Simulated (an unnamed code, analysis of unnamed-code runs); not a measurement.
# In_Al in AlN (P6_3mc), charge −1, part 2 of 2

One charge state (−1) of a substitutional impurity in AlN (P6_3mc), run in a cell of 72 host atoms with 1 Al taken out and 1 In put in.

unnamed code; plane-wave PAW DFT, PBE; relaxation and single points of a defect supercell at fixed charge in a uniform background.

So far: Set-up; Geometry, PBE.

## 2. Geometry, PBE (continued)

Level of this step: plane-wave PAW DFT, PBE; relaxation of all atoms of a defect supercell at fixed charge in a uniform background; PAW set soft_1 (unnamed code).

Step by step:

```csv
step,energy less that of the first step (eV),largest force component (eV/Å)
1,0.0000,6.1685
2,-2.9887,1.7107
3,-3.7938,0.1631
4,-3.8062,0.0352
5,-3.8064,0.0080
```

The atoms that moved most (Å, from the sites as typed, ahead of the random displacement, the mean shift of all atoms taken out):

```csv
atom,dx,dy,dz,length
N40,0.000,0.000,0.285,0.285
N43,0.000,0.187,-0.091,0.208
N35,0.162,-0.094,-0.091,0.208
N11,-0.162,-0.094,-0.091,0.208
Al13,-0.023,-0.013,0.063,0.068
Al45,0.000,0.027,0.063,0.068
Al37,0.023,-0.013,0.063,0.068
Al41,0.000,0.029,-0.055,0.062
```

The largest force component ends at 0.0080 eV/Å, within the tolerance of 0.01 eV/Å. The energy fell by 3.81 eV, counted from the randomly displaced start.

Neighbours of In34 at the end:

```csv
atom,distance (Å)
N43,2.119
N11,2.119
N35,2.119
N40,2.168
N36,3.131
Al45,3.132
Al37,3.132
Al13,3.132
Al66,3.152
Al42,3.152
Al10,3.152
Al58,3.152
Al26,3.152
Al2,3.152
Al33,3.179
Al41,3.179
```

## 3. Levels and charges at this geometry

Defect states can disperse in a cell of this size, so the energy is taken again at a 2×2×2 shifted mesh, on the relaxed structure. This run also reports how far each state near the gap is spread, and the spin density at the nuclei.

The sampling is now a 2×2×2 shifted mesh.

qm1_M1.point/input.yaml

```yaml
crystal:
  checkpoint: "../qm1_M1.relax_smeared.run"
  host: checkpoint
total_charge: -1
basis:
  ecutwfc: 420
  xc_grid: 2
hamiltonian:
  xc: pbe
  pseudopotentials: { kind: paw, paw: { folder: soft_1 } }
kpoints:
  mp_grid: { grid: [2, 2, 2], shift: [0.5, 0.5, 0.5] }
magnetization:
  spin_polarized: true
  initial_magnetization: 1
  spin_locking: { lock_magnetization: hard }
scf:
  occupations: { method: fermi_dirac, width: 0.01 }
  max_iter: 60
output:
  forces: true
  eigenvalues: true
  charged_corrections:
    epsilon: [4.49, 4.49, 4.72]
    static_epsilon: [8.15, 8.15, 9.65]
    defect_position: [0.444444, 0.555556, 0.499618]
  eigenstates: { localisation: true }
  populations: true
  efg: {}
  band_densities: [{ bands: [v1, v1] }, { bands: [c1, c1] }]
  write_density: true
  write_potential: true
  volumetric_format: npy
checkpoint:
  read: "../qm1_M1.relax_smeared.run"
  write: "../qm1_M1.point.run"
  compress: false
  write_wavefunctions: false
  write_every: 100000
```

Launch:

```bash
dft run input.yaml --threads 4 --pin off --max-ram 7536MiB --backend cpu --events-out ev --progress --plain --runs-dir out
```

Numbers of over 12 decimals in the logs are rounded to 6 here.

Output:

```text
[...]
Warning: the atoms were moved onto the symmetric positions of the space group found under crystal.symmetry.tolerance 1.0e-5 (fractional; [...]
Warning: at least one further symmetry operation maps every atom of the structure, as the run holds it, onto an atom to within 2.30e-5 (fractional), and is not used: no operation is sought that the atoms, as the run holds them, miss by more than 2.00e-5, [...]
Warning: 2 further operations each map every atom onto an atom to within the bar at which the run's group was sought, crystal.symmetry.tolerance = 1.0e-5 (fractional) or twice it, and were not used: together with those that the run uses (2 unitary) they do [...]
Warning: crystal.symmetry: narrowed to the stabiliser of the k-point mesh — unitary ops 2 → 1; [...]
Warning: checkpoint.read: the run can stay near the saved state's solution: 62 site(s) moved relative to the saved geometry (max |Δs| = 5.153e-6 fractional); [...]
crystal.checkpoint: the structure is that of <dir>, a `relax` run, at its step 5: its result, under pbe at a charge of -1 e; 72 atoms read, 0 with a starting moment; crystal.structure_sha256 for this input is
In: output.efg is read without spin–orbit coupling, which moves field gradients at and beside such atoms by some per cent and up to a factor of two; PAW files take it under magnetization.noncollinear and magnetization.spin_orbit
[...]
Crystal: 72 atoms, lattice volume = 766.132 Å³
Basis set: ecut = 420 eV, 14913 PW (Γ), exchange–correlation on 128×128×144 points (8 copies of the dense FFT grid, shifted against one another)
Bands: 222, of which v1, the nominal top of the filled ones, is band 150 counted from 1 (149 counted from 0)
Symmetry: 1 space group operations
k-points: 4 of 8 (time reversal used)
[...]
Starting moments: Σ|m| = 1 μB on 72 of 72 sites; this step starts from the density that it was given
[...]
iter 1 solved again at ethr=8.77e-5 eV; its pass at ethr=3.10e-3 eV (dr2=2.62e-1 eV) is discarded
[...]
SCF iter   9: F=-38318.337206 eV  HF=-38318.337206 eV  |F-HF|=2.33e-10  |Δ(HF+E_count)|=  5.82e-11  Δρ=4.64e-7 (↑4.51e-7 ↓4.64e-7)  dr2=5.79e-9  dr2_m=1.16e-10  M=1.000 μB ∫|m|=1.040 μB  ethr=3.34e-11  ⟨swp⟩=6.9  Hψ=7465  notcnv=0
SCF 1 converged in 9 iterations: F = -38318.337206 eV  dr2 = 5.79e-9
[...]
SCF converged after 9 iterations
Stability checked in part: among states of this total moment the steps that led to this state did not find it unstable. No probe was made; neither looks for a lower state of another moment (fixed_total_moment; see scf.lower_state_search)
Magnetization: 1.0000 μB (150.0000 up, 149.0000 down)
Absolute magnetization: 1.0359 μB (∫|ρ↑−ρ↓|, with the PAW one-centre terms)
[...]
Per-site moments (μB) at R_I (Å): [(0.000855675, 0.781630), (0.000887371, 0.768442), (0.00660134, 0.783874), [... 69 left out ...]
Free energy (F): -38318.337206 eV
[...]
Internal energy: -38318.337205 eV  (E = F + TS)
E sigma→0 (E₀):  -38318.337205 eV
Entropy (-TS):   -0.000001 eV (-0.000 meV/atom)
Fermi energy:    11.803118 (↑ 12.022650, ↓ 9.446477) eV
[...]
--- Forces (eV/Å), atoms counted from 1 ---
  atom   1  Al     0.00116146     0.03113036     0.09811541
  atom   2  Al     0.07592013     0.19894322     0.04628957
  [... 7 atoms left out ...]
  atom  10  Al     0.23459545    -0.01622384     0.06751172
  atom  11  N     -0.34300393    -0.21313552    -0.34226144
  [... 22 atoms left out ...]
  atom  34  In    -0.00338277     0.00184182     0.13973983
  atom  35  N      0.34458655    -0.19925406    -0.33113966
  atom  36  N      0.00103226    -0.00046211    -0.16882539
  [... 3 atoms left out ...]
  atom  40  N     -0.00315254     0.00109892     0.58427742
  [... 1 atom left out ...]
  atom  42  Al     0.13137475    -0.19517131     0.06704021
  atom  43  N      0.01281340     0.40326476    -0.34212127
  [... 14 atoms left out ...]
  atom  58  Al    -0.22158245    -0.02783432     0.06040907
  [... 7 atoms left out ...]
  atom  66  Al    -0.13436775    -0.16554869     0.04595417
  [... 6 atoms left out ...]
  max |Σ_I F_I| component: 2.07e-4 eV/Å
--- PAW observables at the nuclei: V_zz in 10²¹ V/m², potentials from the cell's mean, atoms counted from 1 ---
  [... 18 lines on atoms farther from the defect left out ...]
  atom  10  Al V_zz =    +1.099479   η = 0.4066   by run symmetry: allowed
            electrostatic potential = -1231.474223 V   contact ρ = 10126.597648 e/Å³   contact ρ_s (e/Å³): all electrons +0.082742, valence +0.083902
  atom  11  N  V_zz =    +1.186837   η = 0.1957   by run symmetry: allowed
[...]
atom  34  In V_zz =    +2.410059   η = 0.0073   by run symmetry: allowed
[...]
atom  35  N  V_zz =    +1.236383   η = 0.1922   by run symmetry: allowed
[...]
atom  36  N  V_zz =    -0.200960   η = 0.0040   by run symmetry: allowed
[...]
atom  40  N  V_zz =    +0.934423   η = 0.0065   by run symmetry: allowed
[...]
atom  42  Al V_zz =    +1.099323   η = 0.4068   by run symmetry: allowed
[...]
atom  43  N  V_zz =    +1.186584   η = 0.1960   by run symmetry: allowed
[...]
atom  58  Al V_zz =    +1.093760   η = 0.4378   by run symmetry: allowed
[...]
atom  66  Al V_zz =    +1.101880   η = 0.4086   by run symmetry: allowed
[...]
F Makov-Payne    = n/a  (the rows are of the electrons' constant alone; dft place-levels tells what screens the charge)
[...]
--- Band table (eV; the first three rows and the last of 8) ---
[...]
[... further k-points left out ...]
--- Löwdin populations: 72 sites ---
  site symbol       q [e]    m [muB]
     0     Al      1.9347     0.0054
     1     Al      1.9440     0.0147
  [... 7 atoms left out ...]
     9     Al      1.9433     0.0148
    10      N      6.0019     0.0532
  [... 22 atoms left out ...]
    33     In     12.1878     0.1411
    34      N      6.0021     0.0535
    35      N      6.0118     0.0012
  [... 3 atoms left out ...]
    39      N      6.0085     0.0941
  [... 1 atom left out ...]
    41     Al      1.9433     0.0148
    42      N      6.0019     0.0532
  [... 14 atoms left out ...]
    57     Al      1.9431     0.0140
  [... 7 atoms left out ...]
    65     Al      1.9440     0.0147
  [... 6 atoms left out ...]
  spilling = 0.007555 (of n_electrons = 299.000000)
--- Band densities, each state counted as filled ---
  window                                       electrons  max residual (eV)  cut levels
  bands: [v1, v1]                    1.000000 + 1.000000             3.7e-4           0
  bands: [c1, c1]                    1.000000 + 1.000000             2.2e-4           0
```

Run time: 2.1 min. Hardware: 4 threads of Arm Neoverse V2, shared host; peak memory 3.6 GiB.

Under PBE at a 2×2×2 shifted mesh the largest force component on this structure is 0.58 eV/Å, so it isn't at rest in these settings.

States next to the filling edge at the first k-point, on the run's own zero (eigenstates.tsv). The participation number counts the atoms that a state is spread over, of 72; bands count from 0.

```csv
spin,band,energy (eV),occupation,participation,largest share on,share
down,143,6.712,1.00,25.8,N36,0.12
down,144,6.751,1.00,29.2,N11,0.09
down,145,6.802,1.00,38.3,N59,0.04
down,146,6.906,1.00,35.1,N11,0.08
down,147,7.068,1.00,11.2,N35,0.21
down,148,7.159,1.00,12.3,N40,0.24
down,149,12.111,0.00,24.4,In34,0.14
down,150,12.345,0.00,67.8,Al5,0.02
down,151,12.390,0.00,65.5,Al38,0.02
down,152,12.636,0.00,62.8,In34,0.04
down,153,12.675,0.00,63.7,In34,0.03
up,144,6.722,1.00,28.6,N11,0.10
up,145,6.789,1.00,38.4,N59,0.04
up,146,6.879,1.00,36.3,N11,0.06
up,147,7.009,1.00,12.5,N35,0.19
up,148,7.095,1.00,15.5,N40,0.20
up,149,11.900,1.00,17.9,In34,0.17
up,150,12.283,0.00,66.3,In34,0.03
up,151,12.349,0.00,66.2,N8,0.02
up,152,12.536,0.00,54.6,In34,0.06
up,153,12.610,0.00,63.2,Al21,0.03
up,154,12.678,0.00,64.3,In34,0.03
```

Löwdin populations of the atoms near the centre, and their excess over far atoms of the same element, which can also hold differences between inequivalent host sites (the log counts sites from 0):

```csv
atom,distance from the centre (Å),electrons,excess
In34,0.03,12.188,-
N43,2.11,6.002,-0.021
N35,2.11,6.002,-0.021
N11,2.11,6.002,-0.021
N40,2.19,6.009,-0.015
N36,3.10,6.012,-0.011
Al66,3.15,1.944,0.006
Al42,3.15,1.943,0.005
```

The largest moments in the atoms' spheres: N40 0.07, N43 0.04, N11 0.04, N35 0.04, In34 0.03, N48 0.01 μB.

Isotropic hyperfine couplings from the contact spin densities (Fermi contact term with core polarisation, no dipolar part), the largest:

```csv
atom,isotope,distance from the centre (Å),contact spin density (e/Å³),A (MHz)
In34,115In,0.03,19.7,2879.9
N40,14N,2.19,1.82,87.2
N35,14N,2.11,1.12,53.5
N43,14N,2.11,1.06,50.8
N11,14N,2.11,1.06,50.7
Al61,27Al,5.39,0.169,29.3
Al29,27Al,5.39,0.169,29.3
Al53,27Al,5.39,0.125,21.5
Al18,27Al,5.42,0.111,19.3
N48,14N,3.66,0.336,16.1
```

Spin density in the ac plane at fractional y = 0.556, through the centre, with atoms of Al and N and In within 0.45 Å of it.

Ten even steps from '0' (-0.02 e/Å³) to '9' (0.18 e/Å³), each cell a mean:
```
00000000000000000000000000
00000000001111000000000000
00000000011111100000000000
00000000111111110000000000
10000001111111110000000111
10000000001110000000000111
00111000012541000001100011
01111000013972000001110000
00110011101110011101110000
00000111111111111100000000
00000111121011211110000000
00000011110001111100000000
00000000010001100000000000
00000000001111000000000000
00000000001111000000000000
00000000000110000000000000
00000000000000000000000000
00000000000000000000000000
00111000000110000001110000
00111000000110000001110000
00010000000000000000100000
00000000000000000000000000
00000000000000000000000000
00000000000000000000000000
```
Columns run along a (9.4 Å), rows up along c (10.0 Å). Atoms in or near the plane, at fractional coordinates: Al at (0.11, 0.50), N at (0.11, 0.19), Al at (0.11, 0.00), N at (0.11, 0.69), In at (0.44, 0.50), N at (0.44, 0.19), Al at (0.44, 0.00), N at (0.44, 0.72), Al at (0.78, 0.50), N at (0.78, 0.19), Al at (0.78, 0.00), N at (0.78, 0.69).

Valence density in the ac plane at fractional y = 0.556, through the centre, with atoms of Al and N and In within 0.45 Å of it. It is the smooth field of the valence electrons, not physical close to the nuclei.

Values in units of 1e0 e/Å³, 13 rows by 16 columns, each cell a mean:
```
0.3 0.1 0.1 0.3 0.5 0.4 0.2 0.1 0.3 0.4 0.4 0.2 0.1 0.2 0.4 0.5
0.2 0.1 0.1 0.2 0.2 0.2 0.1 0.1 0.2 0.2 0.2 0.1 0.1 0.1 0.2 0.3
0.2 0.3 0.3 0.2 0.1 0.2 0.7 0.9 0.4 0.2 0.1 0.2 0.4 0.3 0.2 0.1
0.7 2.4 2.3 0.6 0.2 0.5 2.2 3.2 1.2 0.2 0.3 1.2 2.7 1.6 0.4 0.2
0.5 2.0 1.8 0.4 0.1 0.2 0.8 1.2 0.5 0.1 0.2 0.9 2.3 1.3 0.3 0.1
0.2 0.3 0.3 0.2 0.1 0.3 1.9 3.0 0.9 0.2 0.1 0.2 0.3 0.3 0.1 0.1
0.3 0.1 0.1 0.3 0.3 0.6 4.7 7.6 2.2 0.3 0.3 0.2 0.1 0.1 0.3 0.4
0.3 0.1 0.2 0.3 0.3 0.3 0.8 1.3 0.4 0.3 0.3 0.2 0.1 0.2 0.3 0.4
0.1 0.1 0.1 0.1 0.2 0.1 0.1 0.1 0.1 0.1 0.2 0.1 0.1 0.1 0.1 0.2
0.4 1.1 1.0 0.3 0.1 0.3 0.9 1.3 0.5 0.2 0.2 0.6 1.2 0.8 0.3 0.2
0.8 3.0 2.7 0.6 0.2 0.4 2.2 3.2 1.2 0.2 0.3 1.3 3.3 2.0 0.4 0.2
0.3 0.9 0.8 0.2 0.1 0.2 0.6 0.9 0.4 0.1 0.1 0.4 1.0 0.6 0.2 0.1
0.2 0.1 0.1 0.2 0.2 0.2 0.1 0.1 0.2 0.2 0.2 0.2 0.1 0.1 0.2 0.2
```
Columns run along a (9.4 Å), rows up along c (10.0 Å). Atoms in or near the plane, at fractional coordinates: Al at (0.11, 0.50), N at (0.11, 0.19), Al at (0.11, 0.00), N at (0.11, 0.69), In at (0.44, 0.50), N at (0.44, 0.19), Al at (0.44, 0.00), N at (0.44, 0.72), Al at (0.78, 0.50), N at (0.78, 0.19), Al at (0.78, 0.00), N at (0.78, 0.69).

Electrostatic potential energy in the ac plane at fractional y = 0.556, through the centre, with atoms of Al and N and In within 0.45 Å of it. With pseudopotentials it is smooth inside the atoms' cores, unlike the true potential.

Values in eV, 13 rows by 16 columns, each cell a mean:
```
  0  -1  -2   3   9   5  -2   1  -2   8   8  -2   1  -3   6   9
  9   6   7   9  10  10   7   6   9  10  10   8   6   8  10  10
  8   9   9   6   2   6   5   1   8   4   3   8   9   9   5   3
  3 -23 -21   4   2   5 -20 -33  -4   3   3  -4 -27 -10   4   1
  7 -16 -14   8  10  10   2  -5   7  10  10   1 -20  -5   9   9
  3  -2  -2   5  10   4 -15 -20  -6   8   9   1  -1  -1   7  10
 -3   6   4   0   9  -2 -26 -28 -18   6   7  -3   9  -1   4   9
  6  -1   0   7  10   7  -5 -10   1  10  10   4  -1   1   8  10
  9  10  10  10   8   9  10  10  10   8   9  10  10  10   8   7
  6  -3   0   5   0   5   2  -5   6   1   2   5  -4   3   3  -1
  3 -31 -26   5   5   6 -20 -32  -3   6   6  -6 -33 -17   7   6
  8  -4  -2   8  10   9   2  -4   6  10  10   5  -6   2   9  10
 -2   3   1   1   9   3  -1   4  -3   8   7  -3   5  -2   4   9
```
Columns run along a (9.4 Å; values clipped at the 3rd and 97th percentile), rows up along c (10.0 Å). Atoms in or near the plane, at fractional coordinates: Al at (0.11, 0.50), N at (0.11, 0.19), Al at (0.11, 0.00), N at (0.11, 0.69), In at (0.44, 0.50), N at (0.44, 0.19), Al at (0.44, 0.00), N at (0.44, 0.72), Al at (0.78, 0.50), N at (0.78, 0.19), Al at (0.78, 0.00), N at (0.78, 0.69).

From the caveats of place-levels on the PBE run of this state at a 2×2×2 shifted mesh, each cut to its opening words:

- charge −1 (1 μB): it parts from the run at its places by a charge that spreads by about 1.8 Å along one vector (1.4 Å or more is wide), by its potential at epsilon [4.49, 4.49, [...]
- charge −1 (1 μB): the host's ions (past the first shell or, of a walk that freed a part, those that it held) aren't shown at rest: they stand up to 0.069 Å off their sites, 1.47 [...]
- charge −1 (1 μB): its displacements don't fall off away from the defect: farther atoms stand 0.014 Å off the host's places
- charge −1 (1 μB): its moments are held at its close (magnetization.spin_locking), by a field of 0.097 eV a Bohr magneton, and its energy and levels are of the state that this [...]

## 4. What came out

| Quantity | Value |
| --- | --- |
| charge | −1 |
| total moment | 1.00 μB, locked in the input |
| energy gained in the first finished relaxation of this state as set up | 3.81 eV, from the randomly displaced start |
| largest displacement from the ideal sites | 0.29 Å |
| neighbours of In34 | N 2.12, N 2.12, N 2.12, N 2.17, N 3.13, Al 3.13, Al 3.13, Al 3.13, Al 3.15, Al 3.15, Al 3.15, Al 3.15, Al 3.15, Al 3.15 Å |
| move of In34 off its site | 0.03 Å |
| states at the filling edge | highest filled above lowest empty |

In words: At charge −1 the cell relaxes by 3.81 eV from its start (a figure that depends in part on that start) in its first finished relaxation; after the last one (PBE) atoms stand up to 0.29 Å from the ideal sites. place-levels (PBE) holds charge −1 at 1 μB. The energy fell by 3.806 eV from the randomly displaced start; against the sites as typed, N40 ends farthest off, by 0.29 Å, once the mean shift is taken out. Against a neutral run at the same places, place-levels reads the difference in charge as wide (1.82 Å where it is widest against the cell, wide from 1.41 Å); the carrier so read can be that of either run. Under PBE at a 2×2×2 shifted mesh, the highest filled level lies above the lowest empty one, over k-points or spin channels, under a smearing of 0.01 eV. What this leaves open: PBE makes the gap too small and tends to spread out bound carriers; spin–orbit coupling, which can matter with heavy atoms, is left out; force components of up to 0.58 eV/Å remain in a run at the final settings.

[Logs are printed without paths, hosts, clocks, repeated set-up lines and the standing remarks that a program may print on its own settings, such as how far it seeks lower states.]

[Hosts, paths, dates, database ids (printed as entryN), source tags and the programs' standing remarks are cut or masked in the printed files.]

[A defect's name tells the site on which it was built; relaxed atoms can leave that site.]

[For some hosts the program warned that the k-mesh of the response run may be too coarse for force constants and the static dielectric constant; such warnings are not shown here.]
